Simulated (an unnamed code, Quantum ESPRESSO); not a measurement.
# Gd (Gadolinium): faulty phonon inputs

What do faulty inputs do to a phonon run on Gd (Gadolinium)?

Program: Quantum ESPRESSO 7.5. Level of theory: DFT PBE, scalar-relativistic, plane waves, PseudoDojo norm-conserving, 4f in core pseudopotentials. Results are calculated unless marked as measured.

## Step 1: Starting point

The structure is hexagonal, space group P6_3/mmc (No. 194). The conventional cell has a = 3.624 Å, b = 3.624 Å, c = 5.705 Å, α = 90.00°, β = 90.00°, γ = 120.00°. Nearest to Gd lie 12 Gd at 3.54 to 3.62 Å.

## Step 2: Ground state

The response is built on this ground state, so it is converged far tighter than an energy would need. Occupations are smeared.

scf.in

```
 &control
    calculation='scf',
    prefix='x',
    outdir='./tmp',
    pseudo_dir='./pseudo',
    tprnfor=.true.,
    tstress=.true.,
 /
 &system
    ibrav=4,
    celldm(1)=6.84821161,
    celldm(3)=1.57423461,
    nat=2,
    ntyp=1,
    ecutwfc=44.0,
    occupations='smearing',
    smearing='mv',
    degauss=0.02,
 /
 &electrons
    conv_thr=1.0d-12,
    mixing_beta=0.7,
    electron_maxstep=100,
 /
ATOMIC_SPECIES
 Gd    157.2500  Gd.upf
ATOMIC_POSITIONS crystal
 Gd     0.333333333   0.666666667   0.250000000
 Gd     0.666666667   0.333333333   0.750000000
K_POINTS automatic
 12 12 6 0 0 0
```

Run with:

```bash
OMP_NUM_THREADS=1 mpirun -n 4 pw.x -nk 4 -in scf.in > scf.out
```

What it wrote:

```text
[banners, grids, parts of the stress and lines that vanish by symmetry left out]
Program PWSCF v.7.5
     bravais-lattice index     =            4
     lattice parameter (alat)  =       6.8482  a.u.
[...]
kinetic-energy cutoff     =      44.0000  Ry
     charge density cutoff     =     176.0000  Ry
     scf convergence threshold =      1.0E-12
[...]
Exchange-correlation= PBE
                           (   1   4   3   4   0   0   0)
[...]
24 Sym. Ops., with inversion, found (12 have fractional translation)
[...]
number of k points=    76  Marzari-Vanderbilt smearing, width (Ry)=  0.0200
[...]
c_bands:  1 eigenvalues not converged
[...]
c_bands:  1 eigenvalues not converged
[...]
End of self-consistent calculation
[...]
the Fermi energy is    10.4794 ev
!    total energy              =    -166.42190640 Ry
[...]
convergence has been achieved in   9 iterations
[...]
atom    1 type  1   force =    -0.00000000   -0.00000000    0.00000000
     atom    2 type  1   force =    -0.00000000    0.00000000    0.00000000
     Total force =     0.000000     Total SCF correction =     0.000000
[...]
total   stress  (Ry/bohr**3)                   (kbar)     P=       -0.49
[...]
XML data file, charge density, pseudopotentials, collected wavefunctions

   JOB DONE.
```

Elapsed: 16 s, on 4 MPI ranks of Arm Neoverse V1, shared host.

This step gave:

| Quantity | Value |
| --- | --- |
| volume per atom | 32.44 Å³ |
| pressure | -0.04900 GPa |
| gap on the k-mesh | 0 eV |

The cell stands at -0.049 GPa, close enough for phonons.

## Step 3: Linear response at Γ

At q = 0 one unit cell holds all displacements; symmetry groups them into irreducible representations that are solved one by one. With smeared occupations no response to a homogeneous field can be asked.

ph.in

```
phonons
 &inputph
    prefix='x',
    outdir='./tmp',
    fildyn='g.dyn',
    tr2_ph=1.0d-18,
    alpha_mix(1)=0.4,
    nmix_ph=8,
 /
0.000000000 0.000000000 0.000000000
```

Run with:

```bash
OMP_NUM_THREADS=1 mpirun -n 4 ph.x -nk 4 -in ph.in > ph.out
```

What it wrote:

```text
[banners, grids, parts of the stress and lines that vanish by symmetry left out]
[banner, memory and clock lines left out]
Program PHONON v.7.5

     ./tmp/x.save/

     IMPORTANT: XC functional enforced from input :
     Exchange-correlation= PBE
                           (   1   4   3   4   0   0   0)
     Any further DFT definition will be discarded
     Please, verify this is what you really want

     G-vector sticks info

     Reading collected, re-writing distributed wavefunctions in ./tmp/

     Number and degeneracy of irreps per q-point
       N         xq(1)         xq(2)         xq(3)   N irreps
       1   0.000000000   0.000000000   0.000000000       4
        1   2   1   2

     Calculation of q =    0.0000000   0.0000000   0.0000000

     phonons

     bravais-lattice index     =            4
     lattice parameter (alat)  =       6.8482  a.u.
     unit-cell volume          =     437.8563 (a.u.)^3
     number of atoms/cell      =            2
     number of atomic types    =            1
     kinetic-energy cut-off    =      44.0000  Ry
     charge density cut-off    =     176.0000  Ry
     convergence threshold     =      1.0E-18
     beta                      =       0.4000
     number of iterations used =            8
     Exchange-correlation= PBE
                           (   1   4   3   4   0   0   0)

     celldm(1)=    6.84821  celldm(2)=    0.00000  celldm(3)=    1.57423
     celldm(4)=    0.00000  celldm(5)=    0.00000  celldm(6)=    0.00000

     crystal axes: (cart. coord. in units of alat)
               a(1) = (  1.0000  0.0000  0.0000 )
               a(2) = ( -0.5000  0.8660  0.0000 )
               a(3) = (  0.0000  0.0000  1.5742 )

     reciprocal axes: (cart. coord. in units 2 pi/alat)
               b(1) = (  1.0000  0.5774 -0.0000 )
               b(2) = (  0.0000  1.1547  0.0000 )
               b(3) = (  0.0000 -0.0000  0.6352 )

     Atoms inside the unit cell:

     Cartesian axes

     site n.  atom      mass           positions (alat units)
        1  Gd    157.2500   tau(    1) = (   -0.00000    0.57735    0.39356  )
        2  Gd    157.2500   tau(    2) = (    0.50000    0.28868    1.18068  )

     Computing dynamical matrix for
                    q = (   0.0000000   0.0000000   0.0000000 )

     25 Sym.Ops. (with q -> -q+G )

     G cutoff =  209.0775  (  17211 G-vectors)     FFT grid: ( 30, 30, 48)

     number of k points=    76  Marzari-Vanderbilt smearing, width (Ry)=  0.0200
                       cart. coord. in units 2pi/alat
        k(    1) = (   0.0000000   0.0000000   0.0000000), wk =   0.0023148
        k(    2) = (   0.0000000   0.0000000   0.1058716), wk =   0.0046296
        k(    3) = (   0.0000000   0.0000000   0.2117431), wk =   0.0046296
        [... further k-points left out ...]

     PseudoPot. # 1 for Gd read from file:
     ./pseudo/Gd.upf
     Pseudo is Norm-conserving + core correction, Zval = 11.0
     Using radial grid of 1776 points,  7 beta functions with:
                l(1) =   0
                l(2) =   0
                l(3) =   1
                l(4) =   1
                l(5) =   2
                l(6) =   2
                l(7) =   3

     Mode symmetry, D_6h(6/mmm) point group:

     Atomic displacements:
     There are    4 irreducible representations

     Representation     1      1 modes -  To be done

     Representation     2      2 modes -  To be done

     Representation     3      1 modes -  To be done

     Representation     4      2 modes -  To be done

     Alpha used in Ewald sum =   1.7000

     Representation #   1 mode #   1

     Self-consistent Calculation
      thresh= 1.000E-02 alpha_mix =  0.400 |ddv_scf|^2 =  3.375E-04
      thresh= 1.837E-03 alpha_mix =  0.400 |ddv_scf|^2 =  2.976E-04
      thresh= 1.725E-03 alpha_mix =  0.400 |ddv_scf|^2 =  3.883E-08
      thresh= 1.971E-05 alpha_mix =  0.400 |ddv_scf|^2 =  4.558E-09
      thresh= 6.751E-06 alpha_mix =  0.400 |ddv_scf|^2 =  2.164E-10
      thresh= 1.471E-06 alpha_mix =  0.400 |ddv_scf|^2 =  3.756E-12
      thresh= 1.938E-07 alpha_mix =  0.400 |ddv_scf|^2 =  7.961E-14
      thresh= 2.822E-08 alpha_mix =  0.400 |ddv_scf|^2 =  8.320E-15
      thresh= 9.122E-09 alpha_mix =  0.400 |ddv_scf|^2 =  1.257E-17
      thresh= 3.545E-10 alpha_mix =  0.400 |ddv_scf|^2 =  3.049E-18
      thresh= 1.746E-10 alpha_mix =  0.400 |ddv_scf|^2 =  1.475E-20

     End of self-consistent calculation

     Convergence has been achieved

     Representation #   2 modes #   2   3

     Self-consistent Calculation
      thresh= 1.000E-02 alpha_mix =  0.400 |ddv_scf|^2 =  1.149E-06
      thresh= 1.072E-04 alpha_mix =  0.400 |ddv_scf|^2 =  1.025E-07
      thresh= 3.201E-05 alpha_mix =  0.400 |ddv_scf|^2 =  2.326E-09
[...]
End of self-consistent calculation

     Convergence has been achieved

     Representation #   3 mode #   4

     Self-consistent Calculation
[...]
End of self-consistent calculation

     Convergence has been achieved

     Representation #   4 modes #   5   6

     Self-consistent Calculation
[...]
thresh= 4.696E-06 alpha_mix =  0.400 |ddv_scf|^2 =  8.759E-12
      thresh= 2.959E-07 alpha_mix =  0.400 |ddv_scf|^2 =  2.094E-12
      thresh= 1.447E-07 alpha_mix =  0.400 |ddv_scf|^2 =  1.017E-13
      thresh= 3.189E-08 alpha_mix =  0.400 |ddv_scf|^2 =  1.157E-15
      thresh= 3.401E-09 alpha_mix =  0.400 |ddv_scf|^2 =  2.859E-17
      thresh= 5.347E-10 alpha_mix =  0.400 |ddv_scf|^2 =  1.703E-18
      thresh= 1.305E-10 alpha_mix =  0.400 |ddv_scf|^2 =  3.093E-21

     End of self-consistent calculation

     Convergence has been achieved

     Number of q in the star =    1
     List of q in the star:
          1   0.000000000   0.000000000   0.000000000

     Diagonalizing the dynamical matrix

     q = (    0.000000000   0.000000000   0.000000000 )

 **************************************************************************
     freq (    1) =       0.012101 [THz] =       0.403630 [cm-1]
     freq (    2) =       0.012101 [THz] =       0.403630 [cm-1]
     freq (    3) =       0.012511 [THz] =       0.417316 [cm-1]
     freq (    4) =       1.810476 [THz] =      60.390965 [cm-1]
     freq (    5) =       1.810476 [THz] =      60.390965 [cm-1]
     freq (    6) =       3.045090 [THz] =     101.573274 [cm-1]
 **************************************************************************

     Mode symmetry, D_6h(6/mmm) point group:

     freq (   1-   1) =          0.4  [cm-1]   --> A_2u            I
     freq (   2-   3) =          0.4  [cm-1]   --> E_1u            I
     freq (   4-   5) =         60.4  [cm-1]   --> E_2g            R
     freq (   6-   6) =        101.6  [cm-1]   --> B_1g
```

The job ended after 3.3 min (4 MPI ranks).

This step gave:

```
largest acoustic frequency at the zone centre before the sum rule : 0.42 cm⁻¹
highest optical zone-centre mode (no LO-TO term)                  : 101.6 cm⁻¹
lowest optical zone-centre mode                                   : 60.39 cm⁻¹
```

The acoustic modes at Γ come out as far as 0.4 cm⁻¹ from zero, where they should vanish, a small numerical error.

## Step 4: Ground state: a cutoff far too low

Edit scf.in of step 2 so:

```diff
@@ -14,3 +14,3 @@
     ntyp=1,
-    ecutwfc=44.0,
+    ecutwfc=14.0,
     occupations='smearing',
@@ -20,5 +20,5 @@
  &electrons
-    conv_thr=1.0d-12,
+    conv_thr=1.0d-10,
     mixing_beta=0.7,
-    electron_maxstep=100,
+    electron_maxstep=60,
  /
```

Run with:

```bash
OMP_NUM_THREADS=1 mpirun -n 4 pw.x -nk 4 -in scf.in > scf.out
```

What it wrote:

```text
[banners, grids, parts of the stress and lines that vanish by symmetry left out]
[banner, memory and clock lines left out]
Program PWSCF v.7.5

[...]
kinetic-energy cutoff     =      14.0000  Ry
     charge density cutoff     =      56.0000  Ry
     scf convergence threshold =      1.0E-10
[...]
Exchange-correlation= PBE
                           (   1   4   3   4   0   0   0)
[...]
24 Sym. Ops., with inversion, found (12 have fractional translation)
[...]
number of k points=    76  Marzari-Vanderbilt smearing, width (Ry)=  0.0200
[...]
c_bands:  1 eigenvalues not converged
     c_bands:  1 eigenvalues not converged
[...]
c_bands:  1 eigenvalues not converged
[...]
End of self-consistent calculation
[...]
the Fermi energy is    10.4781 ev
!    total energy              =    -160.51028580 Ry
[...]
convergence has been achieved in   8 iterations
[...]
atom    1 type  1   force =     0.00000000   -0.00000000    0.00000000
     atom    2 type  1   force =    -0.00000000    0.00000000    0.00000000
     Total force =     0.000000     Total SCF correction =     0.000000
[...]
total   stress  (Ry/bohr**3)                   (kbar)     P=    -3968.80
[...]
XML data file, charge density, pseudopotentials, collected wavefunctions
```

Run time: 3.4 s. Hardware: 4 MPI ranks.

The program raised no error, yet the settings are not those of a careful run.

The fault: a cutoff far too low; the pressure is -396.9 GPa against -0.04900 GPa in the sound run.

The basis can't describe the potentials; the cutoff belongs at or above the value recommended for the files.

(Continued in part 2 of 2.)

[Host names and launcher messages were left out of these logs when they were recorded.]

[Logs are printed without paths, hosts, clocks, repeated set-up lines and the standing remarks that a program may print on its own settings, such as how far it seeks lower states.]

[Hosts, paths, dates, database ids (printed as entryN), source tags and the programs' standing remarks are cut or masked in the printed files.]
